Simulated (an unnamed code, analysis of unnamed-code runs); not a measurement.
# V_Ga (−1) in a 80-atom cell of Ga2O3 (R-3c), part 2 of 2

One charge state (−1) of a vacancy in Ga2O3 (R-3c), run in a cell of 80 host atoms with 1 Ga taken out.

unnamed code; plane-wave PAW DFT, PBE; relaxation and single points of a defect supercell at fixed charge in a uniform background.

So far: The structure; Relaxation, PBE.

### Step 3. Single point

Level of this step: plane-wave PAW DFT, PBE; single point of a charged defect supercell on the structure relaxed with PBE; PAW set soft_1 (unnamed code).

This run also reports how far each state near the gap is spread, and the spin density at the nuclei.

Input file qm1_M2.point/input.yaml:

```yaml
crystal:
  checkpoint: "../qm1_M2.relax_smeared.run"
  host: checkpoint
total_charge: -1
basis:
  ecutwfc: 420
  xc_grid: 2
hamiltonian:
  xc: pbe
  pseudopotentials: { kind: paw, paw: { folder: soft_1 } }
kpoints:
  mp_grid: { grid: [1, 1, 1] }
magnetization:
  spin_polarized: true
  initial_magnetization: 2
  spin_locking: { lock_magnetization: hard }
scf:
  occupations: { method: fermi_dirac, width: 0.01 }
  max_iter: 80
output:
  forces: true
  eigenvalues: true
  charged_corrections:
    epsilon: [4.48, 4.48, 4.34]
    static_epsilon: [13.08, 13.08, 18.82]
    defect_position: [0.572079, 0.572079, 0.572079]
  eigenstates: { localisation: true }
  populations: true
  efg: {}
  band_densities: [{ bands: [v1, v1] }, { bands: [c1, c1] }]
  write_density: true
  write_potential: true
  volumetric_format: npy
checkpoint:
  read: "../qm1_M2.relax_smeared.run"
  write: "../qm1_M2.point.run"
  compress: false
  write_wavefunctions: false
  write_every: 100000
```

On the command line:

```sh
dft run input.yaml --threads 4 --pin off --max-ram 11304MiB --backend cpu --events-out ev --progress --plain --runs-dir out
```

Numbers of over 12 decimals in the logs are rounded to 6 here.

Log:

```text
[...]
crystal.checkpoint: the structure is that of <dir>, a `relax` run, at its step 8: its result, under pbe at a charge of -1 e; 79 atoms read, 0 with a starting moment; crystal.structure_sha256 for this input is
[...]
Crystal: 79 atoms, lattice volume = 804.916 Å³
Basis set: ecut = 420 eV, 15679 PW (Γ), exchange–correlation on 150×150×150 points (8 copies of the dense FFT grid, shifted against one another)
Bands: 426, of which v1, the nominal top of the filled ones, is band 346 counted from 1 (345 counted from 0)
Symmetry: 1 space group operations
[...]
k-points: 1
[...]
Stability of the state it starts from, as read at its close in the collinear treatment: not read negative (Ritz values of 1 − χ₀K, real part plus size of imaginary part, from 1.0 to 1.1, by its mixing steps under no symmetry); [...]
Starting moments: Σ|m| = 2 μB on 79 of 79 sites; this step starts from the density that it was given
[...]
SCF iter   1: F=—  HF=-144517.789147 eV  |F-HF|=—  |Δ(HF+E_count)|=         —  Δρ=4.34e-7 (↑3.58e-7 ↓4.34e-7)  dr2=5.33e-9  dr2_m=1.47e-10  M=2.000 μB ∫|m|=2.243 μB  β_m=0.30  ethr=2.45e-12  ⟨swp⟩=3.0  Hψ=2096  notcnv=0
[...]
SCF iter   2: F=-144517.789147 eV  HF=-144517.789147 eV  |F-HF|=1.11e-9  |Δ(HF+E_count)|=   1.57e-9  Δρ=4.25e-7 (↑2.86e-7 ↓4.25e-7)  dr2=4.08e-9  dr2_m=2.09e-10  M=2.000 μB ∫|m|=2.243 μB  ethr=1.00e-12  ⟨swp⟩=6.0  Hψ=3641  notcnv=0
SCF 1 converged in 2 iterations: F = -144517.789147 eV  dr2 = 4.08e-9
[...]
SCF converged after 2 iterations
[...]
Magnetization: 2.0000 μB (347.0000 up, 345.0000 down)
Absolute magnetization: 2.2412 μB (∫|ρ↑−ρ↓|, with the PAW one-centre terms)
[...]
Per-site moments (μB) at R_I (Å): [(-9.553379158269874e-5, 0.804244), (2.409045835475449e-5, 0.803361), (-3.348284775386114e-5, 0.800610), [... 76 left out ...]
Free energy (F): -144517.789147 eV
[...]
Internal energy: -144517.789096 eV  (E = F + TS)
E sigma→0 (E₀):  -144517.789122 eV
Entropy (-TS):   -0.000051 eV (-0.001 meV/atom)
Fermi energy:    8.509265 (↑ 9.521029, ↓ 8.509265) eV
[...]
--- Forces (eV/Å), atoms counted from 1 ---
  atom   1  Ga    -0.00102689    -0.00005721     0.00042265
  atom   2  Ga    -0.00126586     0.00017755     0.00188305
  [... 8 atoms left out ...]
  atom  11  Ga    -0.00434407     0.00125425     0.00231444
  [... 9 atoms left out ...]
  atom  21  Ga    -0.00041827     0.00070425    -0.00023927
  [... 13 atoms left out ...]
  atom  35  O     -0.00028549     0.00129803    -0.00172488
  [... 3 atoms left out ...]
  atom  39  O      0.00138605    -0.00060142     0.00043679
  [... 1 atom left out ...]
  atom  41  Ga    -0.00073310    -0.00407837     0.00611392
  [... 15 atoms left out ...]
  atom  57  O     -0.00070403     0.00137098     0.00063700
  [... 2 atoms left out ...]
  atom  60  O      0.00033450     0.00147670    -0.00028683
  [... 5 atoms left out ...]
  atom  66  O     -0.00141067    -0.00111102    -0.00079366
  [... 1 atom left out ...]
  atom  68  O     -0.00145593    -0.00124108    -0.00129652
  [... 4 atoms left out ...]
  atom  73  Ga     0.00267678    -0.00044344    -0.00191952
  [... 6 atoms left out ...]
  max |Σ_I F_I| component: 5.03e-5 eV/Å
--- PAW observables at the nuclei: V_zz in 10²¹ V/m², potentials from the cell's mean, atoms counted from 1 ---
  [... 20 lines on atoms farther from the defect left out ...]
  atom  11  Ga V_zz =    -2.797346   η = 0.6624   by run symmetry: allowed
            electrostatic potential = -4133.719182 V   contact ρ = 191495.993816 e/Å³   contact ρ_s (e/Å³): all electrons -0.302522, valence -0.299161
  [... 18 lines on atoms farther from the defect left out ...]
  atom  21  Ga V_zz =    -2.803874   η = 0.6604   by run symmetry: allowed
[...]
atom  35  O  V_zz =    -5.517166   η = 0.6675   by run symmetry: allowed
[...]
atom  39  O  V_zz =    -7.583673   η = 0.5742   by run symmetry: allowed
[...]
atom  41  Ga V_zz =    -2.792513   η = 0.6651   by run symmetry: allowed
[...]
atom  57  O  V_zz =    -5.508751   η = 0.6663   by run symmetry: allowed
[...]
atom  60  O  V_zz =    -7.589388   η = 0.5734   by run symmetry: allowed
[...]
atom  66  O  V_zz =    -5.499709   η = 0.6631   by run symmetry: allowed
[...]
atom  68  O  V_zz =    -7.599971   η = 0.5722   by run symmetry: allowed
[...]
atom  73  Ga V_zz =    +1.200229   η = 0.0062   by run symmetry: allowed
[...]
F Makov-Payne    = n/a  (the rows are of the electrons' constant alone; dft place-levels tells what screens the charge)
[...]
--- Band table (eV) ---
[...]
--- Löwdin populations: 79 sites ---
  site symbol       q [e]    m [muB]
     0     Ga     11.9578    -0.0015
     1     Ga     11.9630    -0.0004
  [... 8 atoms left out ...]
    10     Ga     11.9455    -0.0094
  [... 9 atoms left out ...]
    20     Ga     11.9455    -0.0094
  [... 13 atoms left out ...]
    34      O      6.5434     0.3930
  [... 3 atoms left out ...]
    38      O      6.6586     0.0773
  [... 1 atom left out ...]
    40     Ga     11.9455    -0.0094
  [... 15 atoms left out ...]
    56      O      6.5435     0.3927
  [... 2 atoms left out ...]
    59      O      6.6587     0.0771
  [... 5 atoms left out ...]
    65      O      6.5438     0.3921
  [... 1 atom left out ...]
    67      O      6.6588     0.0768
  [... 4 atoms left out ...]
    72     Ga     11.9526    -0.0032
  [... 6 atoms left out ...]
  spilling = 0.002439 (of n_electrons = 692.000000)
--- Band densities, each state counted as filled ---
  window                                       electrons  max residual (eV)  cut levels
  bands: [v1, v1]                    1.000000 + 1.000000             7.4e-6           2
  bands: [c1, c1]                    1.000000 + 1.000000             7.4e-6           2
```

The job ended after 28 s (4 threads of Arm Neoverse V1, shared host; peak memory 2 GiB).

From eigenstates.tsv, first k-point; energies on the run's zero. The participation number counts the atoms that a state is spread over, of 79; bands count from 0.

```tsv
spin	band	energy (eV)	occupation	participation	largest share on	share
down	339	8.120	1.00	28.6	O76	0.10
down	340	8.120	1.00	28.5	O74	0.09
down	341	8.156	1.00	24.3	O66	0.09
down	342	8.381	1.00	8.1	O68	0.27
down	343	8.381	1.00	8.2	O60	0.30
down	344	8.427	1.00	12.6	O60	0.15
down	345	8.598	0.00	6.5	O66	0.28
down	346	8.599	0.00	6.5	O35	0.34
down	347	10.784	0.00	75.8	Ga3	0.02
down	348	13.767	0.00	65.1	Ga2	0.03
down	349	13.825	0.00	61.2	Ga43	0.03
up	341	8.059	1.00	35.8	O77	0.06
up	342	8.098	1.00	24.1	O76	0.11
up	343	8.098	1.00	24.0	O74	0.14
up	344	8.256	1.00	14.6	O39	0.14
up	345	8.277	1.00	7.2	O39	0.30
up	346	8.277	1.00	7.0	O60	0.32
up	347	10.758	0.00	75.6	Ga3	0.02
up	348	13.747	0.00	65.4	Ga2	0.03
up	349	13.804	0.00	61.6	Ga43	0.03
up	350	14.235	0.00	44.8	Ga43	0.06
up	351	14.235	0.00	45.1	Ga23	0.06
```

Under PBE at the zone centre alone, the highest filled state is spin down, spread over 13 of 79 atoms, and the lowest empty one, 0.17 eV above it, is spin down, spread over 7 of 79 atoms.

Löwdin populations of the atoms near the centre, and their excess over far atoms of the same element, which can also hold differences between inequivalent host sites (the log counts sites from 0):

```tsv
atom	distance from the centre (Å)	electrons	excess
O35	2.13	6.543	-0.123
O66	2.14	6.544	-0.123
O57	2.14	6.544	-0.123
O68	2.24	6.659	-0.008
O39	2.24	6.659	-0.008
O60	2.24	6.659	-0.008
Ga73	2.68	11.953	-0.011
Ga21	2.85	11.945	-0.018
```

The largest moments in the atoms' spheres: O35 0.33, O57 0.33, O66 0.32, O5 0.12, O6 0.12, O7 0.12 μB.

Isotropic hyperfine couplings from the contact spin densities (Fermi contact term with core polarisation, no dipolar part), the largest:

```tsv
atom	isotope	distance from the centre (Å)	contact spin density (e/Å³)	A (MHz)
Ga4	69Ga	6.08	-0.962	-76.7
Ga22	69Ga	3.70	-0.384	-30.6
Ga12	69Ga	3.71	-0.384	-30.6
Ga42	69Ga	3.71	-0.383	-30.6
Ga34	69Ga	3.36	-0.313	-25.0
Ga54	69Ga	3.37	-0.313	-24.9
Ga64	69Ga	3.36	-0.313	-24.9
Ga11	69Ga	2.86	-0.303	-24.1
Ga21	69Ga	2.85	-0.302	-24.1
Ga41	69Ga	2.86	-0.302	-24.1
```

Spin density in the ac plane at fractional y = 0.572, through the centre, with atoms of Ga and O within 0.45 Å of it.

Values in units of 1e-2 e/Å³, 13 rows by 16 columns, each cell a mean:
```
 0.0  0.0  0.0  0.0  0.0  0.0  0.1  0.1  0.0  0.0  0.0  0.0  0.0  0.0  0.0  0.0
 0.0  0.0  0.0 -0.1  0.0  0.0  0.1  0.8  0.5  0.0  0.0  0.0  0.0  0.0  0.0  0.0
 0.0  0.0  0.0  0.0  0.0  0.0  0.1  0.8  0.6  0.0  0.0  0.0  0.0  0.0  0.0  0.0
 0.0  0.0  0.0  0.0  0.0  0.0  0.0  0.2  0.7  0.1  0.0  0.0  0.0  0.0  0.0  0.0
 0.0  0.0  0.0  0.0  0.0  0.0  0.1  0.0  0.0  0.0  0.0  0.0  0.0  0.0  0.0  0.0
 0.0  0.0  0.0  0.0  0.1  0.0  0.2  0.2  0.0  0.0  0.0  0.1  0.0  0.1  0.0  0.0
 0.0  0.0  0.0  0.0  0.0  0.0  0.0  0.1  0.0  0.2  0.4  0.1  0.0  0.0  0.0  0.0
 0.0  0.0  0.0  0.0  0.0  0.0  0.0  0.0  0.0  0.7  6.2  5.6  0.0 -0.1  0.0  0.0
 0.1  0.0  0.0  0.1  0.0  0.0  0.0  0.3  0.5  0.1  2.9  7.3  2.3  0.2  0.0  0.1
 0.0  0.0  0.0  0.0  0.0  0.0  0.0  0.1  0.3  0.1 -0.1  0.1  3.7  1.3  0.0  0.0
 0.0  0.0  0.0  0.0  0.0  0.0  0.0  0.0  0.0  0.0  0.0 -0.1  0.0  0.1 -0.1  0.0
 0.0  0.1  0.0  0.0  0.0  0.0  0.0  0.0  0.0  0.0  0.0  0.0  0.0  0.0  0.0  0.0
 0.0  0.0  0.0  0.0  0.0  0.0  0.0  0.0  0.0  0.0  0.0  0.0  0.0  0.0  0.0  0.0
```
Columns run along a (10.8 Å), rows up along c (10.8 Å). Atoms in or near the plane, at fractional coordinates: Ga at (0.07, 0.07), O at (0.22, 0.38), O at (0.48, 0.28), Ga at (0.07, 0.57), O at (0.22, 0.88), Ga at (0.58, 0.07), O at (0.74, 0.36), O at (0.97, 0.28), O at (0.72, 0.87), O at (0.97, 0.78).

Electrostatic potential energy in the ac plane at fractional y = 0.572, through the centre, with atoms of Ga and O within 0.45 Å of it. With pseudopotentials it is smooth inside the atoms' cores, unlike the true potential.

Ten even steps from '_' (-20 eV) to '@' (22 eV), each cell a mean:
```
####**++==++**##########%%%%%%####++++==++**############%%%%
%%%%####++==++##############%%%%%%####**==**##############%%
%%%%%%##++____==####********##%%%%%%##++____==######****####
++######**..____++####****--..++##%%####::____++######**==::
__==####****--::++########++____++####****==::++########==__
..::####**++++++**##%%%%####**--++##**++++++**####%%######--
****####**======++####%%%%%%%%%%######++====++**##%%########
++++**####**++==++**##%%%%%%%%%%%%%%####++====++########**++
##%%**++**##******####%%%%%%%%%%%%%%%%%%##**++++########**==
%%@@@@%%++**##**######%%%%%%%%%%%%%%%%%%%%##########%%####++
++@@@@@@##++########%%%%%%%%%%%%%%%%%%%%%%%%######%%%%%%##**
**++##%%**==**######%%%%%%%%%%%%%%%%%%%%%%%%%%######%%%%%%##
####++++==++**##########%%%%%%%%%%%%%%%%%%%%%%##########%%%%
%%%%####++==**##############%%%%%%%%%%%%####%%####**######%%
%%%%%%##++____==######**######%%%%%%%%##==--++####******####
++##%%####::____++######**--::++##%%####--____++######**--::
__==####****--::++########--____==####****--..--########--__
__::**##**====++**##%%######--__::**##**++++++**########**--
++**####**======++############****####**++====**##########**
==++**####**++==++**######**++++++**####**++==++**######**++
##%%**++**##********######**==**##**++**##******########**==
##@@@@%%++**################++##@@@@%%++**################++
++%%@@@@##++########%%%%%%##**++@@@@@@##++########%%%%%%##**
**++##%%**==**######%%%%%%%%##**++##%%##==**######%%%%%%%%##
```
Columns run along a (10.8 Å; values clipped at the 3rd and 97th percentile), rows up along c (10.8 Å). Atoms in or near the plane, at fractional coordinates: Ga at (0.07, 0.07), O at (0.22, 0.38), O at (0.48, 0.28), Ga at (0.07, 0.57), O at (0.22, 0.88), Ga at (0.58, 0.07), O at (0.74, 0.36), O at (0.97, 0.28), O at (0.72, 0.87), O at (0.97, 0.78).

Valence density in the ac plane at fractional y = 0.572, through the centre, with atoms of Ga and O within 0.45 Å of it. It is the smooth field of the valence electrons, not physical close to the nuclei.

Ten steps, logarithmic in the rise over the least value, from '0' (0 e/Å³) to '9' (29 e/Å³), each cell a mean:
```
001221100000000001222100000000
000133210000100000123210000000
000135531001222100135531001121
310024553101234310024553101234
531012343100134431112343100135
432111222100012332111221100023
222111111000000111111211000001
111111111000000000011221000001
354111221000000000001221100001
599621222100000000000122100001
279841122100000000000011100001
125531111100000000000000000000
001221100000000000000000000000
000133210000000000011110000000
000135531001121000023431001121
310024553101234310013553101234
531012343100135531012443200135
442111222100023442111222100024
222111111000001222111111100001
121111111000001111111111000001
354211221100001354111221000001
489621222100001489621222100001
279841112100001279841111100001
024531111100000025641111100000
```
Columns run along a (10.8 Å), rows up along c (10.8 Å). Atoms in or near the plane, at fractional coordinates: Ga at (0.07, 0.07), O at (0.22, 0.38), O at (0.48, 0.28), Ga at (0.07, 0.57), O at (0.22, 0.88), Ga at (0.58, 0.07), O at (0.74, 0.36), O at (0.97, 0.28), O at (0.72, 0.87), O at (0.97, 0.78).

From the caveats of place-levels on the PBE run of this state at the zone centre alone, each cut to its opening words:

- charge −1 (2 μB): it parts from the run at its places by a charge that spreads by about 1.9 Å along one vector (1.4 Å or more is wide), by the spins about the atoms, where the [...]
- charge −1 (2 μB): its only k-point is the zone centre, where a defect's energies can be off by tenths of an eV or more
- charge −1 (2 μB): its displacements don't fall off away from the defect: farther atoms stand 0.024 Å off the host's places

### Step 4. Summary of results

| Quantity | Value |
| --- | --- |
| charge | −1 |
| total moment | 2.00 μB, locked in the input |
| energy gained in the first finished relaxation of this state as set up | 3.02 eV, from the randomly displaced start |
| largest displacement from the ideal sites | 0.20 Å |
| atoms nearest to the centre | O 2.13, O 2.14, O 2.14, O 2.24, O 2.24, O 2.24 Å |
| correction by place-levels, image charge and alignment (PBE) | 0.53 eV |
| highest filled state at the first k-point | spin down, spread over 13 of 79 atoms |
| lowest empty state at the first k-point | 0.17 eV above it, spin down, spread over 7 of 79 atoms |
| largest moment in an atom's sphere | 0.33 μB on O35; 2 others come within a tenth of that |
| largest contact hyperfine coupling | -77 MHz (69Ga, Ga4) |

In words: At charge −1 the cell relaxes by 3.02 eV from its start (a figure that depends in part on that start) in its first finished relaxation; after the last one (PBE) atoms stand up to 0.20 Å from the ideal sites; at the first k-point the highest filled state is spread over 13 of 79 atoms and the lowest empty one lies 0.17 eV above it. place-levels (PBE) holds charge −1 at 2 μB (lowest) and 0 μB (0.27 eV over the lowest), and puts (0/−1) at 0.38 eV above the valence top, with a gap of 2.40 eV. The energy fell by 3.017 eV from the randomly displaced start; against the sites as typed, Ga73 ends farthest off, by 0.20 Å, once the mean shift is taken out. Against a neutral run at the same places, place-levels reads the difference in charge as wide (1.92 Å where it is widest against the cell, wide from 1.44 Å); the carrier so read can be that of either run. Limits: sampling at the zone centre alone can move energies of charged and open-shell states by tenths of an eV or more in cells of this size; PBE makes the gap too small and tends to spread out bound carriers.

[Logs are printed without paths, hosts, clocks, repeated set-up lines and the standing remarks that a program may print on its own settings, such as how far it seeks lower states.]

[Hosts, paths, dates, database ids (printed as entryN), source tags and the programs' standing remarks are cut or masked in the printed files.]

[A defect's name tells the site on which it was built; relaxed atoms can leave that site.]

[For some hosts the program warned that the k-mesh of the response run may be too coarse for force constants and the static dielectric constant; such warnings are not shown here.]
